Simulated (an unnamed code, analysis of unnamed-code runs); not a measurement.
# Migration in K2TiF6 (P-3m1): V_K hop (4.3 Å), charge −1, part 2 of 2

Aim: the barrier of one jump in K2TiF6 (P-3m1) at charge −1: V_K hop (4.3 Å). The model is a cell of 54 host atoms with 1 K taken out; K is the atom that moves.

unnamed code; plane-wave PAW DFT, HSE06; nudged elastic band between two relaxed defect structures at fixed charge in a uniform background.

So far: The starting structure; Relaxation of the start point, charge −1; Relaxation of the end point, charge −1.

## Step 4: Nudged elastic band, charge −1

3 movable images are laid between the ends on a pair-potential path, which keeps atoms from colliding in the first guess. Each image feels the true force across the path and a spring force along it. The highest image is set to climb to the top of the path.

This step: plane-wave PAW DFT, HSE06; nudged elastic band between two relaxed defect structures at fixed charge in a uniform background.

The input, qm1.neb/input.yaml:

```yaml
crystal:
  lattice:
    - [8.56710569, 4.94622077, 0.0]
    - [-8.56710569, 4.94622077, 0.0]
    - [0.0, 0.0, 9.27080896]
  atoms:
    - { symbol: K, position: [-0.002726, 0.6666748, 0.35404873] }
    - { symbol: K, position: [0.33599641, 0.33590007, 0.35383515] }
    - { symbol: K, position: [0.66677601, -0.00261784, 0.35388646] }
    - { symbol: K, position: [-2.002e-05, 0.33344188, 0.15468714] }
    - { symbol: K, position: [0.3333444, -0.00015675, 0.15472748] }
    - { symbol: K, position: [0.66657228, 0.66660611, 0.14992668] }
    - { symbol: Ti, position: [0.00500452, 0.00500855, 0.00304075] }
    - { symbol: Ti, position: [0.32821482, 0.66654493, 0.00249853] }
    - { symbol: Ti, position: [0.66659364, 0.32825136, 0.00272683] }
    - { symbol: F, position: [0.16107471, 0.00656768, 0.38731788] }
    - { symbol: F, position: [0.48377459, 0.66657594, 0.38219267] }
    - { symbol: F, position: [0.82120202, 0.32683638, 0.38703811] }
    - { symbol: F, position: [0.00672296, 0.16121978, 0.38737035] }
    - { symbol: F, position: [0.32688924, 0.82117178, 0.38674604] }
    - { symbol: F, position: [0.66658537, 0.48368379, 0.38244436] }
    - { symbol: F, position: [0.17232752, 0.51217119, 0.38669112] }
    - { symbol: F, position: [0.51217146, 0.1721735, 0.38703075] }
    - { symbol: F, position: [0.84952161, 0.84969175, 0.38271823] }
    - { symbol: F, position: [0.16086039, 0.16085015, 0.11552942] }
    - { symbol: F, position: [0.48542753, 0.82340198, 0.11463097] }
    - { symbol: F, position: [0.82341839, 0.48553413, 0.11484023] }
    - { symbol: F, position: [0.17248413, 0.66662456, 0.11513638] }
    - { symbol: F, position: [0.50981269, 0.32848564, 0.11504837] }
    - { symbol: F, position: [0.8479616, 0.00487928, 0.11525772] }
    - { symbol: F, position: [0.00468313, 0.84798324, 0.11543277] }
    - { symbol: F, position: [0.32856702, 0.5097567, 0.11472942] }
    - { symbol: F, position: [0.66676864, 0.17256651, 0.11535773] }
    - { symbol: K, position: [-0.0199017, 0.66664822, 0.83446481] }
    - { symbol: K, position: [0.35293806, 0.35293385, 0.83439724] }
    - { symbol: K, position: [0.6666011, -0.0198905, 0.83449646] }
    - { symbol: K, position: [-4.183e-05, 0.33336434, 0.65328764] }
    - { symbol: K, position: [0.33331606, -0.00011836, 0.65313646] }
    - { symbol: Ti, position: [0.00068883, 0.00072052, 0.50011365] }
    - { symbol: Ti, position: [0.33266561, 0.66660957, 0.49957135] }
    - { symbol: Ti, position: [0.66661921, 0.33259864, 0.49984778] }
    - { symbol: F, position: [0.16007217, 0.00383577, 0.89021467] }
    - { symbol: F, position: [0.48493451, 0.66650945, 0.89363076] }
    - { symbol: F, position: [0.82275587, 0.32931211, 0.88986488] }
    - { symbol: F, position: [0.00405882, 0.16010916, 0.89009935] }
    - { symbol: F, position: [0.32909909, 0.82260814, 0.88962212] }
    - { symbol: F, position: [0.66637393, 0.48490986, 0.89389036] }
    - { symbol: F, position: [0.1729722, 0.5103725, 0.88974172] }
    - { symbol: F, position: [0.51047398, 0.17294593, 0.88997648] }
    - { symbol: F, position: [0.84809381, 0.8480788, 0.89440943] }
    - { symbol: F, position: [0.15842561, 0.15830915, 0.61298827] }
    - { symbol: F, position: [0.48431345, 0.82737148, 0.60868839] }
    - { symbol: F, position: [0.82737601, 0.48424271, 0.60896349] }
    - { symbol: F, position: [0.17488022, 0.66667239, 0.61223246] }
    - { symbol: F, position: [0.50578319, 0.32334951, 0.60892389] }
    - { symbol: F, position: [0.84909715, 0.00996137, 0.6092091] }
    - { symbol: F, position: [0.00977632, 0.84899122, 0.60913115] }
    - { symbol: F, position: [0.32336293, 0.50577895, 0.60869959] }
    - { symbol: F, position: [0.66666776, 0.1748697, 0.6125838] }
total_charge: -1
basis:
  ecutwfc: 420
  xc_grid: 2
hamiltonian:
  xc: hse06
kpoints:
  mp_grid: { grid: [1, 1, 1], shift: [0.25, 0.25, 0.25] }
scf:
  occupations: { method: fixed }
  max_iter: 150
output:
  forces: true
neb:
  images: 3
  f_tol: 0.06
  climbing: true
  initial_path: idpp
  max_iterations: 45
  order_check: false
  final_atoms:
    - { symbol: K, position: [0.00021337, 0.66688568, 0.3494708] }
    - { symbol: K, position: [0.66391577, 0.66391495, 0.64828608] }
[... 8 atom lines left out ...]
    - { symbol: F, position: [0.4942762, 0.67700873, 0.39314019] }
[... 3 atom lines left out ...]
    - { symbol: F, position: [0.67688239, 0.49423185, 0.39316596] }
    - { symbol: F, position: [0.17283767, 0.5161828, 0.39314968] }
    - { symbol: F, position: [0.51619043, 0.17277257, 0.39323995] }
[... 11 atom lines left out ...]
    - { symbol: K, position: [0.33359451, 0.33358746, 0.8523053] }
[... 4 atom lines left out ...]
    - { symbol: Ti, position: [0.3335206, 0.66791728, 0.50219555] }
    - { symbol: Ti, position: [0.66791022, 0.33354189, 0.50223423] }
[... 10 atom lines left out ...]
    - { symbol: F, position: [0.48801566, 0.82846087, 0.61490617] }
    - { symbol: F, position: [0.82839903, 0.48809047, 0.61495381] }
[... 1 atom line left out ...]
    - { symbol: F, position: [0.51686195, 0.33355127, 0.61975459] }
[... 2 atom lines left out ...]
    - { symbol: F, position: [0.33359955, 0.51691284, 0.61972494] }
    - { symbol: F, position: [0.67396709, 0.17907788, 0.61498286] }
```

Command:

```console
> dft run input.yaml --threads 32 --pin off --max-ram 84787MiB --backend cuda --events-out ev --progress --plain --runs-dir out --max-vram 78GiB
```

Numbers of over 12 decimals in the logs are rounded to 6 here.

The program printed:

```text
Warning: neb: disabling space-group detection — the band's intermediate images generally break the endpoint symmetry, so the full k-mesh is solved, and no spatial operation symmetrises the density, ex [...]
[...]
Crystal: 53 atoms, lattice volume = 785.697 Å³
Basis set: ecut = 420 eV, 15427 PW (Γ), exchange–correlation on 144×144×128 points (8 copies of the dense FFT grid, shifted against one another)
Bands: 265, of which v1, the nominal top of the filled ones, is band 212 counted from 1 (211 counted from 0)
[...]
k-points: 1
[...]
SCF 1 converged in 9 iterations: F = -61082.364424 eV  dr2 = 8.11e-8
[...]
SCF 6 converged in 5 iterations: F = -61083.894306 eV  dr2 = 6.35e-8
[...]
SCF 10 converged in 9 iterations: F = -61080.001808 eV  dr2 = 7.86e-8
[...]
hybrid outer 1: dexx = +6.737e1 eV, tail = 1.22e1 eV
[...]
hybrid outer 1: dexx = +9.718e-1 eV, tail = 1.12e-3 eV
[...]
SCF 57 converged in 5 iterations: F = -61083.341157 eV  dr2 = 7.42e-8
[...]
```

Wall time 51 s (1 × NVIDIA GB200 with 32 threads of Arm Neoverse V2, shared host); peak memory 2.8 GiB; 3.3 min of CPU time.

Images along the path:

| image | path (Å) | energy (eV) | K2: x, y, z (Å) |
| --- | --- | --- | --- |
| 0 | 0.000 | 0.0000 | 0.001, 3.323, 3.280 |
| 1 | 1.333 | 0.5500 | 0.002, 3.942, 3.942 |
| 2 | 2.666 | 1.4910 | 0.000, 4.936, 4.663 |
| 3 | 3.991 | 0.5530 | -0.001, 5.935, 5.365 |
| 4 | 5.316 | 0.0000 | 0.000, 6.568, 6.010 |

Numbers from this step:

```
free energy      : -61082.4033 eV
barrier forward  : 1.491 eV
barrier backward : 1.491 eV
end less start   : -1.61e-4 eV
hop length       : 4.240 Å
```

Track of the atom that was set to move:

| image | x (Å) | y (Å) | z (Å) | nearest neighbour | distance (Å) |
| --- | --- | --- | --- | --- | --- |
| 0 | 0.001 | 3.323 | 3.28 | F | 2.807 |
| 1 | 0.002 | 3.942 | 3.942 | F | 2.551 |
| 2 | 0 | 4.936 | 4.663 | F | 2.388 |
| 3 | -0.001 | 5.935 | 5.365 | F | 2.551 |
| 4 | 0 | 6.568 | 6.01 | F | 2.813 |

The band met its tolerance of 0.06 eV/Å after 6 iterations, with image 2 on top (the start counts as 0). K2, which moves farthest between the ends, has 12 F at 2.81 to 2.98 Å nearest at the start and 4 F at 2.39 Å at the top. In at least one step between neighbouring images a covalent bond changes partner or an atom goes far. The images sample such a step coarsely, so the top may lie higher.

## Step 5: Single point at the start point, PBEsol

Three single points with PBEsol show how much the barrier depends on that choice; lattice and path are kept. The start is shown; top and end are run alike.

This step: plane-wave PAW DFT, PBEsol; single point of a defect supercell on a structure of the HSE06 path.

The input, qm1.start.pbesol/input.yaml:

```yaml
crystal:
  lattice:
    - [8.56710569, 4.94622077, 0.0]
    - [-8.56710569, 4.94622077, 0.0]
    - [0.0, 0.0, 9.27080896]
  atoms:
    - { symbol: K, position: [-0.002726, 0.6666748, 0.35404873] }
    - { symbol: K, position: [0.33599641, 0.33590007, 0.35383515] }
[... 8 atom lines left out ...]
    - { symbol: F, position: [0.48377459, 0.66657594, 0.38219267] }
[... 3 atom lines left out ...]
    - { symbol: F, position: [0.66658537, 0.48368379, 0.38244436] }
    - { symbol: F, position: [0.17232752, 0.51217119, 0.38669112] }
    - { symbol: F, position: [0.51217146, 0.1721735, 0.38703075] }
[... 11 atom lines left out ...]
    - { symbol: K, position: [0.35293806, 0.35293385, 0.83439724] }
[... 4 atom lines left out ...]
    - { symbol: Ti, position: [0.33266561, 0.66660957, 0.49957135] }
    - { symbol: Ti, position: [0.66661921, 0.33259864, 0.49984778] }
[... 10 atom lines left out ...]
    - { symbol: F, position: [0.48431345, 0.82737148, 0.60868839] }
    - { symbol: F, position: [0.82737601, 0.48424271, 0.60896349] }
[... 1 atom line left out ...]
    - { symbol: F, position: [0.50578319, 0.32334951, 0.60892389] }
[... 2 atom lines left out ...]
    - { symbol: F, position: [0.32336293, 0.50577895, 0.60869959] }
    - { symbol: F, position: [0.66666776, 0.1748697, 0.6125838] }
total_charge: -1
basis:
  ecutwfc: 420
  xc_grid: 2
hamiltonian:
  xc: pbesol
kpoints:
  mp_grid: { grid: [1, 1, 1], shift: [0.25, 0.25, 0.25] }
scf:
  occupations: { method: fixed }
  max_iter: 150
output:
  forces: true
  eigenvalues: true
checkpoint:
  write: "../qm1.start.pbesol.run"
  compress: false
  write_wavefunctions: false
  write_every: 100000
```

The program printed:

```text
[...]
Crystal: 53 atoms, lattice volume = 785.697 Å³
Basis set: ecut = 420 eV, 15427 PW (Γ), exchange–correlation on 144×144×128 points (8 copies of the dense FFT grid, shifted against one another)
Bands: 265, of which v1, the nominal top of the filled ones, is band 212 counted from 1 (211 counted from 0)
[...]
k-points: 1
[...]
automatic band count: iteration 3 solves 246 bands in place of 265: the levels show a gap, and the empty bands left out lie too high to hold charge; the band table lists the bands solved (type scf.n_e [...]
[...]
SCF iter   9: F=—  HF=-60403.519445 eV  |F-HF|=—  |Δ(HF+E_count)|=   1.11e-7  Δρ=9.41e-6  dr2=6.46e-7  ethr=2.10e-10  ⟨swp⟩=2.0  Hψ=435  notcnv=0  defer=16
SCF iter  10: F=-60403.519445 eV  HF=-60403.519445 eV  |F-HF|=3.08e-8  |Δ(HF+E_count)|=   1.28e-7  Δρ=2.24e-6  dr2=4.43e-8  ethr=2.36e-11  ⟨swp⟩=10.0  Hψ=1034  notcnv=0
SCF 1 converged in 10 iterations: F = -60403.519445 eV  dr2 = 4.43e-8
[...]
SCF converged after 10 iterations
Free energy (F): -60403.519445 eV
[...]
Fermi energy:    1.286269 eV
[...]
--- Forces (eV/Å), atoms counted from 1 ---
[...]
--- Band table (eV) ---
[...]
```

Elapsed: 1.9 s, on 1 × NVIDIA GB200 with 32 threads; peak memory 1.2 GiB; 3.3 s of CPU time.

Numbers from this step:

```yaml
free_energy: -60403.5194 eV
```

## Step 6: Barrier from single points, PBEsol

Analysis of the runs above: barrier from PBEsol single points on the HSE06 path.

It gives:

| Item | Value |
| --- | --- |
| barrier forward | 1.272 eV |
| barrier backward | 1.273 eV |
| end less start | -9.55e-4 eV |

This gives 1.272 eV against the band's 1.491 eV.

## Step 7: Summary of results

* barrier forward: 1.49 eV (in doubt, see below)
* barrier backward: 1.49 eV
* end less start: 0.00 eV
* hop length: 4.24 Å
* band iterations, as the log counts them: 6
* barrier from single points, PBEsol: 1.27 eV (in doubt, see below)

In words: The top of the band lies 1.49 eV above the start and 1.49 eV above the end, which are alike in energy and neighbours. In at least one step between neighbouring images a covalent bond changes partner or an atom goes far. The images sample such a step coarsely, so the top may lie higher. At the top K2 stands 2.39 Å from its nearest F, 0.42 Å closer than at the start. Across functionals on this path (HSE06 1.491 and PBEsol 1.272 eV) the forward values spread by 0.219 eV. The order of the top as a saddle was not checked for all atoms, so a bent path could be lower. No image-charge correction is applied; it largely cancels along a path if the charge stays localised alike. Limits: one k-point off the zone centre stands for the whole zone.

[Logs are printed without paths, hosts, clocks, repeated set-up lines and the standing remarks that a program may print on its own settings, such as how far it seeks lower states.]

[Hosts, paths, dates, database ids (printed as entryN), source tags and the programs' standing remarks are cut or masked in the printed files.]
